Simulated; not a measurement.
System: FeAgO2, space group R-3m.

It takes space group R-3m (No. 166, trigonal). Conventional cell: a = 3.039 Å, b = 3.039 Å, c = 18.590 Å, α = 90.00°, β = 90.00°, γ = 120.00°. Nearest to Fe lie 6 O at 2.04 Å. Nearest to Ag lie 2 O at 2.07 Å. Nearest to O lie 3 Fe at 2.04 Å and 1 Ag at 2.07 Å. Farther neighbours and most contacts between anions are not listed.

```cif
data_structure
_symmetry_space_group_name_H-M 'P 1'
_symmetry_Int_Tables_number 1
_cell_length_a 6.4403
_cell_length_b 6.4403
_cell_length_c 12.8806
_cell_angle_alpha 27.295
_cell_angle_beta 27.295
_cell_angle_gamma 27.295
_cell_volume 99.13
loop_
_atom_site_label
_atom_site_type_symbol
_atom_site_fract_x
_atom_site_fract_y
_atom_site_fract_z
_atom_site_occupancy
Fe1 Fe 0.50000 0.50000 0.25000 1
Fe2 Fe 0.50000 0.50000 0.75000 1
Ag3 Ag 0.00000 0.00000 0.00000 1
Ag4 Ag 0.00000 0.00000 0.50000 1
O5 O 0.11120 0.11120 0.05560 1
O6 O 0.11120 0.11120 0.55560 1
O7 O 0.88880 0.88880 0.44440 1
O8 O 0.88880 0.88880 0.94440 1
```

Level of theory: PBEsol with U = 4.5 eV on Fe d; plane-wave spin-polarised DFT, collinear, default PAW files, self-consistent single point. Settings: cutoff 420 eV, 10×10×5 k-mesh, Fermi-Dirac occupations, smearing width 0.1 eV, search for lower states off, initial order antiferro q=(0,0,1/2) +-, supercell matrix ([1, 0, 0], [0, 1, 0], [0, 0, 2]), start orbitals matrices of the lowest run, starting moments 4 -4 0 0 0 0 0 0 μB. Functional: PBEsol with U = 4.5 eV on Fe d. The cell is a database entry; whether it is the phase that this substance takes at low temperature was not checked, so the results belong to this structure alone. The program's own search for lower states was off in the run that this rests on.

Question: Predict the site moment.

Opposed moments of equal size cancel, so the cell has no net moment. Symmetry leaves 3 kinds of site among the 8 atoms, and equivalent atoms carry values of equal size. Of the site moment by atom, the largest in size is 3.92 μB, on Fe1.

Site moment by atom:

```csv
atom,site moment (μB)
Fe1,3.92
Fe2,-3.92
Ag3,0.00
Ag4,0.00
O5,0.09
O6,-0.09
O7,0.09
O8,-0.09
```

Cost of the run (SCF, PBEsol+U, spin-polarised, FeAgO2, 8 atoms, k-mesh 10×10×5, cutoff 420 eV): 61 s of wall time on 4 threads of Arm Neoverse N1, shared host.

[Logs and program files are shortened in this print: banners, set-up blocks, solver, clock and traceback lines can be left out without a mark of their own.]

[Logs are printed without paths, hosts, clocks, repeated set-up lines and the standing remarks that a program may print on its own settings, such as how far it seeks lower states.]

[Hosts, paths, dates, database ids (printed as entryN), source tags and the programs' standing remarks are cut or masked in the printed files.]

[Where a cell is said to come from a database of computed structures, the database is the Materials Project.]
